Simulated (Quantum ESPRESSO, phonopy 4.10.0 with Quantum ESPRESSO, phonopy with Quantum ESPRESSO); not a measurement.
# PmS (Fm-3m): two roads to the force constants, part 3 of 3

Do displaced supercells give the phonons of PmS (Fm-3m) that linear response gives?

Quantum ESPRESSO 7.5; DFT PBE, scalar-relativistic, plane waves, PseudoDojo norm-conserving, 4f in core pseudopotentials.

So far, highest frequency (cm⁻¹): step 7 (dispersion) 271. The relaxed cell has a = 5.696 Å (conventional setting).

**9. Zone-centre analysis**

A rigid shift of the crystal must cost nothing, but grids and finite bases break this; the acoustic sum rule is imposed before the matrix is diagonalised again.

dynmat.in reads:

```
&INPUT
  fildyn = 'x.dyn1'
  asr    = 'simple'
  fileig = 'dynmat.eig'
/
```

Started as:

```sh
> dynmat.x -in dynmat.in > dynmat.out
```

The log of the run:

```text
[banner, memory and clock lines left out]
Program DYNMAT v.7.5

     Reading Dynamical Matrix from file x.dyn1
     ...Force constants read
     ...epsilon and Z* not read (not found on file)
     A direction for q was not specified:TO-LO splitting will be absent

     Polarizability (A^3 units)
     multiply by 1.000000 for Clausius-Mossotti correction
         0.000000    0.000000    0.000000
         0.000000    0.000000    0.000000
         0.000000    0.000000    0.000000

     IR activities are in (D/A)^2/amu units

# mode   [cm-1]    [THz]      IR
    1      0.00    0.0000    0.0000
    2      0.00    0.0000    0.0000
    3      0.00    0.0000    0.0000
    4    258.73    7.7566    0.0000
    5    258.73    7.7566    0.0000
    6    258.73    7.7566    0.0000
```

It took 0.55 s on 1 thread of Arm Neoverse N1, shared host.

Unit eigenvectors of the mass-weighted matrix after the sum rule; no LO-TO term. The modes at Γ (shares of kinetic energy by element, %):

| mode | frequency (cm⁻¹) | symmetry | Pm % | S % |
| --- | --- | --- | --- | --- |
| 1 | 0.0 | acoustic | 82 | 18 |
| 2 | 0.0 | acoustic | 82 | 18 |
| 3 | 0.0 | acoustic | 82 | 18 |
| 4 | 258.7 | T1u | 18 | 82 |
| 5 | 258.7 | T1u | 18 | 82 |
| 6 | 258.7 | T1u | 18 | 82 |

Displacements in mode 6 (258.7 cm⁻¹), the largest set to 1:
```
Pm1 -0.22  0.00  0.00
S2   1.00  0.00  0.00
```

The rule moves no optical mode by more than 0.1 cm⁻¹.

**10. Sum rules set otherwise: a sum rule for molecules or wires on a crystal**

This rule also removes rotations, which suits wires and not a crystal; it is tried to see the harm.

dynmat.in reads:

```
&INPUT
  fildyn = 'x.dyn1'
  asr    = 'one-dim'
  fileig = 'dynmat.eig'
/
```

Started as:

```sh
> dynmat.x -in dynmat.in > dynmat.out
```

The log of the run:

```text
[banner, memory and clock lines left out]
Program DYNMAT v.7.5

     Reading Dynamical Matrix from file x.dyn1
     ...Force constants read
     ...epsilon and Z* not read (not found on file)
asr rotation axis in 1D system=    3
     Acoustic Sum Rule: || Z*(ASR) - Z*(orig)|| =    0.000000E+00
     Acoustic Sum Rule: ||dyn(ASR) - dyn(orig)||=    2.660223E-01
     A direction for q was not specified:TO-LO splitting will be absent

     Polarizability (A^3 units)
     multiply by 1.000000 for Clausius-Mossotti correction
         0.000000    0.000000    0.000000
         0.000000    0.000000    0.000000
         0.000000    0.000000    0.000000

     IR activities are in (D/A)^2/amu units

# mode   [cm-1]    [THz]      IR
    1     -0.00   -0.0000    0.0000
    2     -0.00   -0.0000    0.0000
    3      0.00    0.0000    0.0000
    4      0.00    0.0000    0.0000
    5    258.73    7.7566    0.0000
    6    258.73    7.7566    0.0000
```

Run time: 0.65 s. Hardware: 1 thread.

The program raised no error, yet the settings are not those of a careful run.

The fault: a sum rule for molecules or wires on a crystal; 1 optical mode is projected out to zero frequency, as if it were a rotation.

For a crystal the rule has to be 'simple' or 'crystal'.

Zone-centre frequencies as printed; negative means imaginary. Modes:

| mode | frequency (cm⁻¹) |
| --- | --- |
| 1 | 0 |
| 2 | 0 |
| 3 | 0 |
| 4 | 0 |
| 5 | 258.7 |
| 6 | 258.7 |

**11. The dispersion under another sum rule (asr no)**

The sum rule corrects the force constants themselves, so it can shift branches at any wavevector, low ones most.

matdyn.in reads:

```
&INPUT
  asr              = 'no'
  flfrc            = 'x.fc'
  flfrq            = 'x.freq'
  flvec            = 'x.modes'
  q_in_band_form   = .true.
  q_in_cryst_coord = .true.
/
8
  0.0000000   0.0000000   0.0000000   8  ! GAMMA
 -0.0000000   0.5000000   0.5000000   8  ! X
 -0.0000000   0.6250000   0.3750000   1  ! U
 -0.3750000   0.3750000  -0.0000000   8  ! K
  0.0000000   0.0000000   0.0000000   8  ! GAMMA
 -0.0000000   0.5000000  -0.0000000   8  ! L
 -0.2500000   0.5000000   0.2500000   8  ! W
 -0.0000000   0.5000000   0.5000000   1  ! X
```

Started as:

```sh
> matdyn.x -in matdyn.in > matdyn.out
```

The log of the run:

```text
[banner, memory and clock lines left out]
Program MATDYN v.7.5

 mass for atomic type   1 not given; uses mass from file x.fc
 mass for atomic type   2 not given; uses mass from file x.fc
     Message from routine matdyn:
     Z* not found in file x.fc, TO-LO splitting at q=0 will be absent!
     Message from routine matdyn:
     Z* not found in file x.fc, TO-LO splitting at q=0 will be absent!

Note: The following floating-point exceptions are signalling: IEEE_UNDERFLOW_FLAG
```

The job ended after 0.53 s (1 thread).

Read from the output:

| Item | Value |
| --- | --- |
| lowest frequency on the path | -0.2993 cm⁻¹ |

At the labelled points the branches move by no more than 0.4 cm⁻¹.

**12. Forces on displaced supercells**

Forces on all atoms of a supercell with one atom moved give a row of the force constants; symmetry keeps the number of cells small.

phonopy's generate_displacements, with the cell and distance of the script printed below, gave the displaced supercells; each was written as a pw.x input.

disp-001.in reads:

```
&CONTROL
  calculation = 'scf'
  prefix      = 'x'
  outdir      = './tmp'
  pseudo_dir  = './pseudo'
  tprnfor     = .true.
/
&SYSTEM
  ibrav       = 0
  nat         = 16
  ntyp        = 2
  ecutwfc     = 44.0
  occupations = 'smearing'
  smearing    = 'mv'
  degauss     = 0.02
/
&ELECTRONS
  conv_thr         = 1.0d-10
  mixing_beta      = 0.7
  electron_maxstep = 100
/
ATOMIC_SPECIES
 Pm    144.9128  Pm.upf
 S      32.0600  S.upf
CELL_PARAMETERS angstrom
    -5.696081012    0.000000000    5.696081012
     0.000000000    5.696081012    5.696081012
    -5.696081012    5.696081012    0.000000000
ATOMIC_POSITIONS crystal
 Pm     0.002482783   0.000000000   0.000000000
 Pm     0.500000000   0.000000000   0.000000000
 Pm     0.000000000   0.500000000   0.000000000
 Pm     0.500000000   0.500000000   0.000000000
 Pm     0.000000000   0.000000000   0.500000000
 Pm     0.500000000   0.000000000   0.500000000
 Pm     0.000000000   0.500000000   0.500000000
 Pm     0.500000000   0.500000000   0.500000000
 S      0.250000000   0.250000000   0.250000000
 S      0.750000000   0.250000000   0.250000000
 S      0.250000000   0.750000000   0.250000000
 S      0.750000000   0.750000000   0.250000000
 S      0.250000000   0.250000000   0.750000000
 S      0.750000000   0.250000000   0.750000000
 S      0.250000000   0.750000000   0.750000000
 S      0.750000000   0.750000000   0.750000000
K_POINTS automatic
 5 5 5 0 0 0
```

Started as:

```sh
> OMP_NUM_THREADS=1 pw.x -in disp-001.in > disp-001.out
```

The log of the run:

```text
[banners, grids, parts of the stress and lines that vanish by symmetry left out]
[banner, memory and clock lines left out]
Program PWSCF v.7.5

[...]
kinetic-energy cutoff     =      44.0000  Ry
     charge density cutoff     =     176.0000  Ry
     scf convergence threshold =      1.0E-10
[...]
Exchange-correlation= PBE
                           (   1   4   3   4   0   0   0)
[...]
4 Sym. Ops. (no inversion) found
[...]
number of k points=    27  Marzari-Vanderbilt smearing, width (Ry)=  0.0200
[...]
c_bands:  5 eigenvalues not converged
     c_bands:  2 eigenvalues not converged
     c_bands:  3 eigenvalues not converged
     c_bands:  3 eigenvalues not converged
[...]
c_bands:  1 eigenvalues not converged
[...]
c_bands:  4 eigenvalues not converged
[...]
End of self-consistent calculation
[...]
the Fermi energy is    12.2166 ev
!    total energy              =    -803.20963279 Ry
[...]
convergence has been achieved in  15 iterations
[...]
atom    1 type  1   force =     0.00308748    0.00000000   -0.00308748
     atom    2 type  1   force =     0.00029151    0.00000000   -0.00029151
     atom    3 type  1   force =    -0.00006713   -0.00031477    0.00002300
     atom    4 type  1   force =    -0.00002300    0.00031477    0.00006713
     atom    5 type  1   force =    -0.00002300   -0.00031477    0.00006713
     atom    6 type  1   force =    -0.00006713    0.00031477    0.00002300
     atom    7 type  1   force =    -0.00033763   -0.00000000    0.00033763
     atom    8 type  1   force =     0.00069460    0.00000000   -0.00069460
     atom    9 type  2   force =    -0.00008548    0.00000222    0.00008548
     atom   10 type  2   force =    -0.00012922   -0.00001604    0.00012922
     atom   11 type  2   force =    -0.00147943    0.00000000    0.00012445
     atom   12 type  2   force =    -0.00013352    0.00000000    0.00138887
     atom   13 type  2   force =    -0.00012445    0.00000000    0.00147943
     atom   14 type  2   force =    -0.00138887   -0.00000000    0.00013352
     atom   15 type  2   force =    -0.00012922    0.00001604    0.00012922
     atom   16 type  2   force =    -0.00008548   -0.00000222    0.00008548
     Total force =     0.005408     Total SCF correction =     0.000008

     XML data file, charge density, pseudopotentials, collected wavefunctions
```

It took 43 min on 1 thread.

**13. Displaced cells**

disp-002.in, as its differences from disp-001.in of step 12:

```diff
@@ -29,3 +29,3 @@
 ATOMIC_POSITIONS crystal
- Pm     0.002482783   0.000000000   0.000000000
+ Pm     0.000000000   0.000000000   0.000000000
  Pm     0.500000000   0.000000000   0.000000000
@@ -37,3 +37,3 @@
  Pm     0.500000000   0.500000000   0.500000000
- S      0.250000000   0.250000000   0.250000000
+ S      0.252482783   0.250000000   0.250000000
  S      0.750000000   0.250000000   0.250000000
```

Started as:

```sh
> OMP_NUM_THREADS=1 pw.x -in disp-002.in > disp-002.out
```

The log of the run:

```text
[banners, grids, parts of the stress and lines that vanish by symmetry left out]
[banner, memory and clock lines left out]
Program PWSCF v.7.5

[...]
kinetic-energy cutoff     =      44.0000  Ry
     charge density cutoff     =     176.0000  Ry
     scf convergence threshold =      1.0E-10
[...]
Exchange-correlation= PBE
                           (   1   4   3   4   0   0   0)
[...]
4 Sym. Ops. (no inversion) found ( 2 have fractional translation)
[...]
number of k points=    27  Marzari-Vanderbilt smearing, width (Ry)=  0.0200
[...]
c_bands:  3 eigenvalues not converged
     c_bands:  1 eigenvalues not converged
     c_bands:  3 eigenvalues not converged
     c_bands:  1 eigenvalues not converged
[...]
c_bands:  2 eigenvalues not converged
[...]
c_bands:  1 eigenvalues not converged
[...]
atom    3 type  1   force =    -0.00138197   -0.00000000    0.00013810
     atom    4 type  1   force =    -0.00011957    0.00000000    0.00148603
     atom    5 type  1   force =    -0.00013810    0.00000000    0.00138197
     atom    6 type  1   force =    -0.00148603   -0.00000000    0.00011957
     atom    7 type  1   force =    -0.00012915    0.00000318    0.00012915
     atom    8 type  1   force =    -0.00008547    0.00000213    0.00008547
     atom    9 type  2   force =     0.00411274    0.00000000   -0.00411274
     atom   10 type  2   force =    -0.00012244   -0.00000000    0.00012244
     atom   11 type  2   force =     0.00000372    0.00007188    0.00005050
     atom   12 type  2   force =    -0.00005050   -0.00007188   -0.00000372
     atom   13 type  2   force =    -0.00005050    0.00007188   -0.00000372
     atom   14 type  2   force =     0.00000372   -0.00007188    0.00005050
     atom   15 type  2   force =     0.00002134   -0.00000000   -0.00002134
     atom   16 type  2   force =    -0.00036315    0.00000000    0.00036315
     Total force =     0.006523     Total SCF correction =     0.000004

     XML data file, charge density, pseudopotentials, collected wavefunctions


[key lines of the parts left out:]
!    total energy              =    -803.20960538 Ry
the Fermi energy is    12.2166 ev
convergence has been achieved in  16 iterations
```

It took 46 min on 1 thread.

**14. Force constants by phonopy**

Forces over shifts give the constants, and symmetry fills in the rest; only wavevectors that fit the supercell are exact.

This step: DFT PBE, scalar-relativistic, plane waves, PseudoDojo norm-conserving, 4f in core pseudopotentials (phonopy 4.10.0 with Quantum ESPRESSO 7.5).

phonons.py reads:

```python
import numpy as np
from ase.io import read
from phonopy import Phonopy
from phonopy.structure.atoms import PhonopyAtoms

cell = PhonopyAtoms(symbols=['Pm', 'S'],
                    cell=[[-2.84804051, 0.0, 2.84804051], [0.0, 2.84804051, 2.84804051], [-2.84804051, 2.84804051, 0.0]],
                    scaled_positions=[[0.0, 0.0, 0.0], [0.5, 0.5, 0.5]])
ph = Phonopy(cell, supercell_matrix=np.diag([2, 2, 2]), primitive_matrix=np.eye(3))
ph.generate_displacements(distance=0.02)
n = len(ph.supercells_with_displacements)
print('displaced supercells:', n, 'of', len(ph.supercell), 'atoms')
forces = np.array([read(f'disp-{i + 1:03d}.out', format='espresso-out').get_forces() for i in range(n)])
ph.forces = forces - forces.mean(axis=1, keepdims=True)
ph.produce_force_constants()
ph.symmetrize_force_constants()
ph.run_mesh([2, 2, 2], is_gamma_center=True)
m = ph.get_mesh_dict()
for q, w, f in zip(m['qpoints'], m['weights'], m['frequencies']):
    print('q', np.round(q, 4), 'weight', w, 'THz', np.round(f, 3))
ph.run_mesh([15, 15, 15], is_gamma_center=True)
ph.run_thermal_properties(temperatures=[100, 300, 600, 900], cutoff_frequency=0.05)
for t, F, S, C in zip(*ph.thermal_properties.thermal_properties):
    print(f'T {t:.0f} K  F {F:.3f} kJ/mol  S {S:.3f} J/K/mol  Cv {C:.3f} J/K/mol')
```

Started as:

```sh
> python phonons.py
```

The log of the run:

```text
<dir> DeprecationWarning: get_mesh_dict() is deprecated. Use the mesh property to access the Mesh result object; its qpoints, weights, frequencies, eigenvectors, and group_velocities attributes replace the dict keys.
  m = ph.get_mesh_dict()
displaced supercells: 2 of 16 atoms
q [0. 0. 0.] weight 1 THz [-0.     0.     0.     7.756  7.756  7.756]
q [-0.5  0.   0. ] weight 4 THz [1.864 3.043 3.043 7.748 7.748 8.125]
q [-0.5 -0.5  0. ] weight 3 THz [2.315 2.315 2.436 7.648 7.648 7.771]
T 100 K  F 4.978 kJ/mol  S 26.770 J/K/mol  Cv 31.024 J/K/mol
T 300 K  F -5.332 kJ/mol  S 71.106 J/K/mol  Cv 46.582 J/K/mol
T 600 K  F -32.192 kJ/mol  S 104.411 J/K/mol  Cv 49.011 J/K/mol
T 900 K  F -66.710 kJ/mol  S 124.393 J/K/mol  Cv 49.490 J/K/mol
```

Numbers from this step:

```yaml
mean_frequency: 169.4 cm⁻¹
logarithmic_mean_frequency: 141 cm⁻¹
lowest_frequency_on_the_path: 0 cm⁻¹
lowest_mode_on_the_q_mesh_acoustic_ones_at_the_zone_centre_apart: 62.19 cm⁻¹
zero_point_energy_per_atom: 31.5 meV
heat_capacity_at_300_k: 23.30 J/(mol atoms K)
vibrational_entropy_at_300_k: 35.58 J/(mol atoms K)
```

No LO-TO term; unit eigenvectors of the mass-weighted matrix. The modes at Γ (shares of kinetic energy by element, %):

| mode | frequency (cm⁻¹) | symmetry | Pm % | S % |
| --- | --- | --- | --- | --- |
| 1 | 0.0 | T1u | 82 | 18 |
| 2 | 0.0 | T1u | 82 | 18 |
| 3 | 0.0 | T1u | 82 | 18 |
| 4 | 258.7 | T1u | 18 | 82 |
| 5 | 258.7 | T1u | 18 | 82 |
| 6 | 258.7 | T1u | 18 | 82 |

Frequencies (cm⁻¹) at each irreducible wavevector; negative means imaginary. Frequencies by wavevector:

| q (fractions) | star | mode 1 | mode 2 | mode 3 | mode 4 | mode 5 | mode 6 |
| --- | --- | --- | --- | --- | --- | --- | --- |
| 0 0 0 | 1 | 0 | 0 | 0 | 258.7 | 258.7 | 258.7 |
| -0.5 0 0 | 4 | 62.19 | 101.5 | 101.5 | 258.4 | 258.4 | 271 |
| -0.5 -0.5 0 | 3 | 77.21 | 77.21 | 81.27 | 255.1 | 255.1 | 259.2 |

Phonopy, no LO-TO term. The phonon branches at the labelled points (cm⁻¹):

| point | branch 1 | branch 2 | branch 3 | branch 4 | branch 5 | branch 6 |
| --- | --- | --- | --- | --- | --- | --- |
| Γ | 0 | 0 | 0 | 259 | 259 | 259 |
| halfway | 48 | 48 | 103 | 249 | 262 | 262 |
| X | 77 | 77 | 81 | 255 | 255 | 259 |
| halfway | 79 | 80 | 83 | 255 | 256 | 261 |
| U | 73 | 86 | 96 | 253 | 257 | 264 |
| jump to K | 73 | 86 | 96 | 253 | 257 | 264 |
| halfway | 42 | 78 | 98 | 252 | 259 | 267 |
| Γ | 0 | 0 | 0 | 259 | 259 | 259 |
| halfway | 53 | 74 | 74 | 258 | 258 | 263 |
| L | 62 | 102 | 102 | 258 | 258 | 271 |
| halfway | 70 | 89 | 104 | 254 | 261 | 266 |
| W | 73 | 73 | 108 | 248 | 263 | 263 |
| halfway | 75 | 78 | 94 | 252 | 259 | 262 |
| X | 77 | 77 | 81 | 255 | 255 | 259 |

The phonon branches as a text plot (rows in cm⁻¹):

```
    265 |  *******     **************     **********************
    254 |*************************************************  *****
    243 |                                                 **
    231 |
    220 |
    209 |
    198 |
    186 |
    175 |
    164 |
    152 |
    141 |
    130 |
    119 |
    107 |      ***        ******                   **********
     96 |     *   *      *      *              *******       *
     85 |    *     ************* *           **       **      ***
     73 |         ***** ****    ***         *        ************
     62 |   *    *          **    **       * ********
     51 |  *   **             **   *      ***
     40 |     *                 **  *    **
     28 | * **                    ***   **
     17 |  *                        *** *
      6 |**                          ***
         Γ           X  U|K            Γ         L        W     X
```

The phonon density of states has structure finer than the step of the table below, so its rows give means over 10 cm⁻¹, whole bins alone (the curve runs from -10 to 289 cm⁻¹). Peaks (cm⁻¹: height): Pm 70.9: 0.0522, 85.9: 0.0597, 102.8: 0.0765, 260.8: 0.016; S 260.8: 0.201.

Phonopy on the run's constants, 17x17x17 mesh, Gaussian sigma 2.1 cm-1. The phonon density of states by wavenumber; means over each step; values in 1/cm⁻¹/cell:

| wavenumber (cm⁻¹) | Pm | S |
| --- | --- | --- |
| 0 | 4.9e-5 | 1.1e-5 |
| 10 | 3.2e-4 | 6.7e-5 |
| 20 | 0.00150 | 3.0e-4 |
| 30 | 0.00352 | 6.3e-4 |
| 40 | 0.00778 | 0.00119 |
| 50 | 0.0150 | 0.00187 |
| 60 | 0.0331 | 0.00279 |
| 70 | 0.0494 | 0.00426 |
| 80 | 0.0468 | 0.00369 |
| 90 | 0.0458 | 0.00210 |
| 100 | 0.0579 | 0.00125 |
| 110 | 0.0205 | 1.9e-4 |
| 120 | 1.2e-5 | 0 |
| 130 | 0 | 0 |
| 140 | 0 | 0 |
| 150 | 0 | 0 |
| 160 | 0 | 0 |
| 170 | 0 | 0 |
| 180 | 0 | 0 |
| 190 | 0 | 0 |
| 200 | 0 | 0 |
| 210 | 0 | 0 |
| 220 | 0 | 0 |
| 230 | 0 | 0 |
| 240 | 5.1e-6 | 3.8e-4 |
| 250 | 0.00242 | 0.0705 |
| 260 | 0.0124 | 0.163 |
| 270 | 0.00353 | 0.0470 |
| 280 | 2.4e-6 | 1.1e-4 |

Harmonic thermodynamic functions per atom, summed over the density of states scaled to three modes an atom; melting is ignored. Thermodynamic functions:

| T (K) | F_vib (meV/atom) | S (J/mol-atom/K) | C_V (J/mol-atom/K) |
| --- | --- | --- | --- |
| 0 | 31.5 | 0 | 0 |
| 50 | 30.63 | 5.158 | 8.586 |
| 100 | 25.79 | 13.4 | 15.52 |
| 200 | 4.71 | 26.45 | 21.53 |
| 300 | -27.69 | 35.58 | 23.3 |
| 400 | -68.24 | 42.39 | 23.99 |
| 500 | -115.1 | 47.78 | 24.32 |
| 600 | -167 | 52.23 | 24.51 |
| 700 | -223.1 | 56.02 | 24.62 |
| 800 | -282.9 | 59.31 | 24.7 |
| 900 | -345.9 | 62.23 | 24.75 |
| 1000 | -411.8 | 64.84 | 24.79 |

The path and the densities of states were interpolated afterwards from the same force constants.

**15. Side by side: QE ph.x and QE displaced cells**

Numbers from this step:

* root-mean-square difference: 0.03 cm⁻¹
* largest difference: 0.09 cm⁻¹
* root-mean-square difference on the path: 0 cm⁻¹
* largest difference on the path: 0.1 cm⁻¹

The two runs side by side. Further quantities:

| quantity | QE ph.x | QE displaced cells |
| --- | --- | --- |
| CPU time (s, shared host) | 3400 | 5300 |

The interpolated bands of the two lie on top of each other.

At the solved wavevectors the largest difference (acoustic modes at Γ apart) is 0.03 % of the highest mode.

**16. Outcome**

| Quantity | Value |
| --- | --- |
| space group after relaxation | Fm-3m |
| volume per atom | 23.1 Å³ |
| highest optical zone-centre mode (no LO-TO term) | 258.7 cm⁻¹ |
| q mesh | 2×2×2 |
| lowest mode on the q mesh (acoustic ones at the zone centre apart) | 62.1 cm⁻¹ |
| zero-point energy per atom | 31.8 meV |
| heat capacity at 300 K | 23.3 J/(mol atoms K) |
| vibrational entropy at 300 K | 35.3 J/(mol atoms K) |
| imaginary modes on the q mesh | none |

**Reading.** QE ph.x and QE displaced cells agree to 0.09 cm⁻¹ (0.03 % of the highest mode compared) on all solved modes but the acoustic ones at Γ, without the LO-TO term. PmS (Fm-3m) is dynamically stable on the 2×2×2 mesh; its spectrum reaches 271 cm⁻¹. At the PBE level the optical modes of PmS (Fm-3m) at the zone centre lie at 259 cm⁻¹. The spectrum has a gap from 109 to 248 cm⁻¹. These are harmonic frequencies at zero temperature: anharmonic shifts and linewidths and thermal expansion are left out. Spin-orbit coupling is left out, which can matter for the heavy elements here. In a metal the frequencies hang on the k mesh and the smearing, most of all near Kohn anomalies. The runs are without spin polarisation, although the cell has an odd electron count or an open d or f shell, so a magnetic state was not tested. The 4f electrons are frozen in the core as for a trivalent ion, so their moments and any magnetic order are left out. The relaxation ran at 44 Ry, under the 57 Ry recommended for these files; the stress of so short a basis can leave the cell about one per cent too small. The q mesh stands for a supercell only 8.1 Å across, so branches between the solved wavevectors are rough. The structure comes from a database and need not be the phase that is stable at ambient conditions.

[Host names and launcher messages were left out of these logs when they were recorded.]

[Logs are printed without paths, hosts, clocks, repeated set-up lines and the standing remarks that a program may print on its own settings, such as how far it seeks lower states.]

[Hosts, paths, dates, database ids (printed as entryN), source tags and the programs' standing remarks are cut or masked in the printed files.]
